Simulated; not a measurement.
# Screening in SbSI (Pna2_1)

How strongly does SbSI (Pna2_1) screen? Routes: perturbation theory, a sum over states and the RPA step of G0W0.

Method: linear response on LDA, plane waves, PAW.

Report form: the programs' logs are mostly left out.

In doubt: the program warns that the response may not be converged on this k-mesh (step 2), which bears on dielectric and field responses.

**1. Starting point**

It takes space group Pna2_1 (No. 33, orthorhombic). The conventional cell has a = 9.151 Å, b = 10.703 Å, c = 4.143 Å, α = 90.00°, β = 90.00°, γ = 90.00°. Sb has 3 S at 2.49 to 2.78 Å and 2 I at 3.07 to 3.18 Å nearest. S has 3 Sb at 2.49 to 2.78 Å nearest. I has 2 Sb at 3.07 to 3.18 Å nearest. Farther neighbours and most contacts between anions are not listed.

The cell and positions are those that the Materials Project relaxed with its own functionals (PBE, PBE+U or r2SCAN), kept fixed. Spin-orbit coupling is left out unless a step names it. The default PAW set here is soft_2. Its files were made with PBE.

**2. Response to a homogeneous field**

The response to a uniform field gives ε∞, a yardstick for the screening that GW builds on its mesh.

This step: dielectric response by perturbation theory, LDA, plane waves, PAW.

The input, input.yaml:

```yaml
crystal:
  lattice:
    - [9.150549, 0.0, 0.0]
    - [0.0, 10.702902, 0.0]
    - [0.0, 0.0, 4.14322]
  atoms:
    - { symbol: Sb, position: [0.604376, 0.377816, 0.281016] }
    - { symbol: Sb, position: [0.395624, 0.622184, 0.781016] }
    - { symbol: Sb, position: [0.895624, 0.877816, 0.781016] }
    - { symbol: Sb, position: [0.104376, 0.122184, 0.281016] }
    - { symbol: S, position: [0.350023, 0.459803, 0.267326] }
    - { symbol: S, position: [0.649977, 0.540197, 0.767326] }
    - { symbol: S, position: [0.149977, 0.959803, 0.767326] }
    - { symbol: S, position: [0.850023, 0.040197, 0.267326] }
    - { symbol: I, position: [0.009848, 0.68223, 0.260958] }
    - { symbol: I, position: [0.990152, 0.31777, 0.760958] }
    - { symbol: I, position: [0.490152, 0.18223, 0.760958] }
    - { symbol: I, position: [0.509848, 0.81777, 0.260958] }
kpoints:
  mp_grid: { grid: [2, 2, 6] }
hamiltonian:
  xc: lda
scf:
  occupations: { method: fixed }
dielectric: {}
```

The run is started by

```
$ dft run input.yaml --threads 24 --pin off --max-ram 82944MiB --backend cuda --events-out ev --progress --plain --runs-dir out --devices 1 --max-vram 78GiB
```

Run time: 15 s. Hardware: 1 × NVIDIA GB200 (shared by 2 runs) with 24 threads of Arm Neoverse V2, shared host; peak memory 7.8 GiB.

Numbers from this step:

* stated error of ε∞: 0.096

One over ε∞ averages 0.13, well under the quarter of exact exchange in PBE0, which by this rule of thumb may open the gap too far.

High-frequency dielectric tensor:

```
 5.54  0.00  0.00
 0.00  7.98  0.00
 0.00  0.00 12.11
```

Born effective charge (e), principal values of the symmetric part by kind of site:

| atom | atoms with these values | low | middle | high | mean |
| --- | --- | --- | --- | --- | --- |
| Sb1 | 4 | 1.44 | 3.37 | 6.66 | 3.82 |
| S5 | 4 | -3.67 | -1.70 | -0.47 | -1.95 |
| I9 | 4 | -3.00 | -2.14 | -0.49 | -1.88 |

In full for I9:

```
-0.84  0.52  0.00
 0.83 -1.80  0.04
-0.03  0.09 -3.00
```

**3. Independent-particle spectrum**

The independent-particle spectrum shows where the oscillator strength lies, before excitons and local fields.

This step: independent-particle optics on LDA, plane waves, PAW.

input.yaml: that of step 2 with these lines changed.

```diff
@@ -19,3 +19,3 @@
 kpoints:
-  mp_grid: { grid: [2, 2, 6] }
+  mp_grid: { grid: [4, 2, 6] }
 hamiltonian:
@@ -24,2 +24,4 @@
   occupations: { method: fixed }
-dielectric: {}
+  n_extra_bands: 278
+output:
+  optics: { e_range: [0, 25], de: 0.1, sigma: 0.2 }
```

Wall time 21 s (1 × NVIDIA GB200 (shared by 2 runs) with 24 threads); peak memory 7.6 GiB; 3.7 min of CPU time.

This step gave:

| Property | Result |
| --- | --- |
| ε∞ without local fields (xx, yy, zz) | 7.731, 11.16, 13.22 |
| electrons in the f-sum (xx, yy, zz) | 139.7, 139.3, 139.1 |
| bands in the explicit sum (the static value is completed to all bands) | 354 |

The sum gives ε∞ = 7.73, 11.16 and 13.22 without local fields.

The ε₂ has structure finer than the step of the table below, so its rows give means over 1 eV, whole bins alone (the curve runs from 0 to 25 eV). Peaks (eV: height): xx 3.4: 9.18, 4.9: 8.34, 6.3: 7.22, 8.6: 5.88; yy 3.3: 20.9, 8.2: 5.18; zz 2.6: 30.7.

Independent particles, no local fields, Gaussian width 0.2 eV. The ε₂ by photon energy; means over each step:

| photon energy (eV) | xx | yy | zz |
| --- | --- | --- | --- |
| 1 | 0.00340 | 0.0190 | 0.00318 |
| 2 | 2.00 | 6.48 | 10.9 |
| 3 | 7.33 | 18.0 | 22.4 |
| 4 | 7.48 | 12.1 | 12.5 |
| 5 | 7.71 | 5.75 | 4.06 |
| 6 | 6.55 | 2.25 | 2.28 |
| 7 | 4.29 | 2.76 | 2.96 |
| 8 | 4.34 | 4.45 | 4.09 |
| 9 | 5.04 | 4.24 | 3.45 |
| 10 | 3.20 | 2.53 | 2.08 |
| 11 | 1.85 | 1.60 | 1.49 |
| 12 | 1.17 | 1.05 | 1.09 |
| 13 | 0.744 | 0.763 | 0.775 |
| 14 | 0.565 | 0.676 | 0.674 |
| 15 | 0.553 | 0.589 | 0.550 |
| 16 | 0.450 | 0.474 | 0.459 |
| 17 | 0.326 | 0.322 | 0.333 |
| 18 | 0.252 | 0.256 | 0.278 |
| 19 | 0.182 | 0.223 | 0.222 |
| 20 | 0.160 | 0.172 | 0.163 |
| 21 | 0.127 | 0.140 | 0.130 |
| 22 | 0.106 | 0.109 | 0.107 |
| 23 | 0.0959 | 0.0864 | 0.0939 |
| 24 | 0.0869 | 0.0721 | 0.0822 |

Independent particles, no local fields, Gaussian width 0.2 eV. Loss function against photon energy; read off at these points:

| photon energy (eV) | xx | yy | zz |
| --- | --- | --- | --- |
| 1.0 | 0 | 0 | 0 |
| 2.0 | 0.0205 | 0.0188 | 0.0114 |
| 3.0 | 0.0485 | 0.0405 | 0.0454 |
| 4.0 | 0.101 | 0.0900 | 0.0619 |
| 5.0 | 0.112 | 0.130 | 0.125 |
| 6.0 | 0.161 | 0.448 | 0.405 |
| 7.0 | 0.258 | 0.345 | 0.311 |
| 8.0 | 0.219 | 0.186 | 0.255 |
| 9.0 | 0.192 | 0.223 | 0.244 |
| 10.0 | 0.219 | 0.289 | 0.335 |
| 11.0 | 0.301 | 0.367 | 0.460 |
| 12.0 | 0.409 | 0.525 | 0.613 |
| 13.0 | 0.618 | 0.863 | 0.904 |
| 14.0 | 1.22 | 1.33 | 1.24 |
| 15.0 | 1.64 | 1.60 | 1.76 |
| 16.0 | 2.04 | 2.06 | 2.10 |
| 17.0 | 3.06 | 3.10 | 2.86 |
| 17.3 | 3.21 | 3.22 | 2.73 |
| 17.4 | 3.21 | 3.21 | 2.72 |
| 18.0 | 3.12 | 2.55 | 2.54 |
| 19.0 | 1.85 | 1.87 | 1.93 |
| 20.0 | 1.11 | 1.16 | 1.15 |
| 21.0 | 0.654 | 0.728 | 0.658 |
| 22.0 | 0.419 | 0.449 | 0.417 |
| 23.0 | 0.307 | 0.286 | 0.303 |
| 24.0 | 0.241 | 0.203 | 0.234 |
| 25.0 | 0.179 | 0.141 | 0.154 |

Independent particles, no local fields, Gaussian width 0.2 eV. Table of ε₁ by photon energy:

| photon energy (eV) | xx | yy | zz |
| --- | --- | --- | --- |
| 0.0 | 7.71 | 11.1 | 13.2 |
| 0.5 | 7.84 | 11.4 | 13.6 |
| 1.0 | 8.25 | 12.4 | 14.9 |
| 1.5 | 9.38 | 15.5 | 18.6 |
| 2.0 | 10.7 | 18.0 | 27.6 |
| 2.5 | 11.5 | 16.8 | 19.4 |
| 3.0 | 9.86 | 10.9 | -1.99 |
| 3.5 | 5.79 | -0.671 | -0.159 |
| 4.0 | 4.45 | -2.94 | -6.82 |
| 4.5 | 4.43 | -3.90 | -6.35 |
| 5.0 | 2.55 | -3.44 | -3.99 |
| 5.5 | 1.28 | -2.71 | -2.32 |
| 6.0 | 1.66 | -0.952 | -0.694 |
| 6.5 | -0.563 | 0.610 | 0.0994 |
| 7.0 | -0.868 | 0.896 | 0.954 |
| 7.5 | 0.781 | 1.51 | 0.864 |
| 8.0 | 1.27 | 1.51 | 0.294 |
| 8.5 | 0.724 | -0.255 | -0.759 |
| 9.0 | -1.32 | -1.03 | -1.47 |
| 9.5 | -1.61 | -1.90 | -1.61 |
| 10.0 | -2.17 | -1.56 | -1.40 |
| 10.5 | -1.87 | -1.51 | -1.15 |
| 11.0 | -1.65 | -1.34 | -0.983 |
| 11.5 | -1.42 | -1.09 | -0.893 |
| 12.0 | -1.22 | -0.947 | -0.785 |
| 12.5 | -1.00 | -0.696 | -0.663 |
| 13.0 | -0.809 | -0.546 | -0.511 |
| 13.5 | -0.570 | -0.375 | -0.330 |
| 14.0 | -0.376 | -0.226 | -0.260 |
| 14.5 | -0.229 | -0.208 | -0.221 |
| 15.0 | -0.191 | -0.199 | -0.110 |
| 15.5 | -0.157 | -0.0838 | -0.0668 |
| 16.0 | -0.111 | -0.110 | -0.0850 |
| 16.5 | -0.0547 | -0.0393 | 0.00544 |
| 17.0 | 0.0164 | 0.0330 | 0.0860 |
| 17.5 | 0.0831 | 0.110 | 0.132 |
| 18.0 | 0.126 | 0.188 | 0.181 |
| 18.5 | 0.185 | 0.227 | 0.223 |
| 19.0 | 0.255 | 0.264 | 0.256 |
| 19.5 | 0.309 | 0.298 | 0.297 |
| 20.0 | 0.347 | 0.342 | 0.340 |
| 20.5 | 0.381 | 0.382 | 0.387 |
| 21.0 | 0.417 | 0.414 | 0.425 |
| 21.5 | 0.458 | 0.445 | 0.457 |
| 22.0 | 0.492 | 0.479 | 0.491 |
| 22.5 | 0.523 | 0.509 | 0.523 |
| 23.0 | 0.550 | 0.541 | 0.550 |
| 23.5 | 0.574 | 0.569 | 0.574 |
| 24.0 | 0.595 | 0.590 | 0.592 |
| 24.5 | 0.614 | 0.616 | 0.611 |
| 25.0 | 0.634 | 0.641 | 0.635 |

**4. RPA screening from the G0W0 run**

Now the one-shot GW correction: screening in the RPA, then the self-energy of the levels asked for.

This step: G0W0 on LDA, plane waves, PAW.

input.yaml: that of step 3 with these lines changed.

```diff
@@ -19,3 +19,3 @@
 kpoints:
-  mp_grid: { grid: [4, 2, 6] }
+  mp_grid: { grid: [2, 2, 4] }
 hamiltonian:
@@ -24,4 +24,7 @@
   occupations: { method: fixed }
-  n_extra_bands: 278
-output:
-  optics: { e_range: [0, 25], de: 0.1, sigma: 0.2 }
+gw:
+  n_empty_bands: 921
+  ecut_chi: 100.0
+  qp_bands: [v4, c4]
+  qp_kpoints: band_edges
+  screening: { model: contour_deformation }
```

Elapsed: 47 s, on 1 × NVIDIA GB200 (shared by 2 runs) with 24 threads; peak memory 4.8 GiB; 2.1 min of CPU time.

This step gave:

```yaml
bands_summed: 997
rpa_eps_infinity_on_this_mesh_eigenvalues: 5.161, 8.072, 12.29
plane_waves_in_the_screening_matrix: 929
g0w0_gap_on_the_mesh: 2.459 eV
k_of_the_valence_top: 0, 0, 0.25
k_of_the_conduction_bottom: -0.5, -0.5, 0
starting_gap_on_the_mesh: 1.633 eV
least_direct_g0w0_gap_on_the_computed_points: 2.514 eV
```

The gap on the mesh goes from 1.63 eV to 2.46 eV, a correction of +0.83 eV, though a band edge has moved to another state.

Mean over the mesh in bins of 0.25 1/Å. The static inverse dielectric function, diagonal by length of q+G:

| length of q+G (Å⁻¹) | static inverse dielectric function, diagonal |
| --- | --- |
| 0.32 | 0.189 |
| 0.52 | 0.202 |
| 0.77 | 0.287 |
| 1.00 | 0.361 |
| 1.25 | 0.446 |
| 1.51 | 0.531 |
| 1.75 | 0.601 |
| 2.01 | 0.666 |
| 2.27 | 0.721 |
| 2.51 | 0.763 |
| 2.75 | 0.798 |
| 3.01 | 0.830 |
| 3.26 | 0.857 |
| 3.51 | 0.881 |
| 3.76 | 0.902 |
| 4.00 | 0.921 |
| 4.25 | 0.937 |
| 4.50 | 0.950 |
| 4.75 | 0.961 |
| 5.00 | 0.970 |

**5. The values together**

Times are wall times on 1 × NVIDIA GB200 (shared by 2 runs) with 24 threads of Arm Neoverse V2, shared host, good to a factor of about two.

| method | mesh | ε∞, low | middle | high | mean | time |
| --- | --- | --- | --- | --- | --- | --- |
| perturbation theory (local fields and xc kernel) | 2×2×6 (response on 432 points) | 5.54 | 7.98 | 12.11 | 8.55 | 15 s |
| sum over states (no local fields) | 4×2×6 | 7.73 | 11.16 | 13.22 | 10.70 | 21 s |
| RPA with local fields, on the GW mesh | 2×2×4 | 5.16 | 8.07 | 12.29 | 8.51 | 47 s |

**6. What came out**

| Property | Result |
| --- | --- |
| perturbation theory (local fields and xc kernel) | 5.54, 7.98, 12.11 |
| sum over states (no local fields) | 7.73, 11.16, 13.22 |
| RPA with local fields, on the GW mesh | 5.16, 8.07, 12.29 |

Mean Born effective charge: Sb1 3.82, S5 -1.95, I9 -1.88 e. Distinct peaks of the ε₂ (xx) stand at 3.4, 4.9, 6.3 and 8.6 eV; the one at 3.4 eV is strongest. The loss function (xx) has its highest peak at 17.4 eV. The sum without local fields gives 10.70 in the mean against 8.55 by perturbation theory; local fields lower ε∞ and the xc kernel gives part of it back, though the sum also carries the error of its own mesh. The RPA values on the 2×2×4 mesh average 1.00 times those of perturbation theory (means 8.51 and 8.55, which can hide unlike anisotropies). Without the xc kernel RPA should lie a little lower; here the means agree. LDA usually puts the gap too low, which tends to raise ε∞. Ions are clamped, so the lattice part of the static constant is not in these numbers.

[Paths, hosts, dates, memory and timing lines, banners, echoed tables and standing remarks are left out of the program output.]

[Logs are printed without paths, hosts, clocks, repeated set-up lines and the standing remarks that a program may print on its own settings, such as how far it seeks lower states.]

[Runs of the session that timed out or met a known fault of the program may be left out.]

[Cells called generated may have been cut or substituted from an entry of the Crystallography Open Database or the Materials Project.]

[Hosts, paths, dates, database ids (printed as entryN), source tags and the programs' standing remarks are cut or masked in the printed files.]
